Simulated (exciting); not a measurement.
Consider WN2, space group P-6m2.

```cif
data_structure
_symmetry_space_group_name_H-M 'P 1'
_symmetry_Int_Tables_number 1
_cell_length_a 2.9164
_cell_length_b 2.9164
_cell_length_c 3.9011
_cell_angle_alpha 90.000
_cell_angle_beta 90.000
_cell_angle_gamma 120.000
_cell_volume 28.74
loop_
_atom_site_label
_atom_site_type_symbol
_atom_site_fract_x
_atom_site_fract_y
_atom_site_fract_z
_atom_site_occupancy
W1 W 0.66667 0.33333 0.50000 1
N2 N 0.00000 0.00000 0.18175 1
N3 N 0.00000 0.00000 0.81825 1
```

Absorber: atom 1, with 6 N at 2.09 Å (trigonal prismatic, site symmetry -6m2). Method: exciting, all-electron LAPW+lo, LDA, exchange and screened direct term (singlet BSE), 5×5×4 shifted k points, 18 conduction bands, |G+q| up to 3 bohr⁻¹ (2 in the exchange term), full RPA screening with nempty = 37, Lorentzian half width 2.49 eV.

Q: What does the W L₃ spectrum look like, and is there a bound core exciton?

Bound core exciton? Undecided on this mesh: the first bright state (over 5 % of the brightest) lies at -0.37 eV from the Kohn–Sham onset and at -0.48 eV from the lowest bare transition of its own mesh. Maxima (height): 0.6 eV (1.00).

Energy from the Kohn–Sham onset, core level to the lowest empty state found on the meshes used; Im ε in relative units:

```csv
E (eV),Im ε
-12.0,0.05
-11.5,0.05
-11.0,0.05
-10.5,0.06
-10.0,0.06
-9.5,0.07
-9.0,0.08
-8.5,0.09
-8.0,0.09
-7.5,0.10
-7.0,0.12
-6.5,0.13
-6.0,0.15
-5.5,0.17
-5.0,0.20
-4.5,0.23
-4.0,0.27
-3.5,0.32
-3.0,0.39
-2.5,0.46
-2.0,0.56
-1.5,0.67
-1.0,0.79
-0.5,0.89
0.0,0.97
0.5,1.00
1.0,0.98
1.5,0.93
2.0,0.85
2.5,0.76
3.0,0.67
3.5,0.59
4.0,0.52
4.5,0.47
5.0,0.42
5.5,0.38
6.0,0.35
6.5,0.33
7.0,0.31
7.5,0.30
8.0,0.29
8.5,0.28
9.0,0.27
9.5,0.27
10.0,0.26
10.5,0.26
11.0,0.25
11.5,0.25
12.0,0.24
12.5,0.23
13.0,0.23
13.5,0.22
14.0,0.21
14.5,0.20
15.0,0.20
15.5,0.19
16.0,0.19
16.5,0.19
17.0,0.18
17.5,0.18
18.0,0.18
18.5,0.18
19.0,0.17
19.5,0.17
20.0,0.16
20.5,0.16
21.0,0.15
21.5,0.15
22.0,0.15
22.5,0.14
23.0,0.14
23.5,0.15
24.0,0.15
24.5,0.15
25.0,0.16
```

A mesh of 100 points doesn't converge binding energies. Exchange and the short-range direct term aren't converged in the kernel cutoff. The zero comes from the unshifted 6×6×4 ground-state mesh; it is exact only where the band minimum lies on that mesh. The conduction states carry no spin here, so the exchange coupling to the spinor core hole is only partly held. This core level is treated alone, with no coupling to its spin–orbit partner. The structure is a Materials Project entry, computed there, and may be a hypothetical form.

Wall times in the study that this comes from, which may hold more runs than are used here (exciting, LDA, LAPW, WN2, 3 atoms), all on 2 MPI ranks of Arm Neoverse V1, shared host:

| run | k-mesh | empty bands | runs | wall time |
| --- | --- | --- | --- | --- |
| SCF | 6×6×4 | – | 2 | 87 s to 1.8 min each |
| core-level BSE | 5×5×4 | 18 | 1 | 31 min |

Each time is that of one step. Some steps read the files of earlier runs, which need not all be listed here.

[Banner, clock and machine lines of the logs are left out without a mark of their own.]

[Logs are printed without paths, hosts, clocks, repeated set-up lines and the standing remarks that a program may print on its own settings, such as how far it seeks lower states.]

[Hosts, paths, dates, database ids (printed as entryN), source tags and the programs' standing remarks are cut or masked in the printed files.]
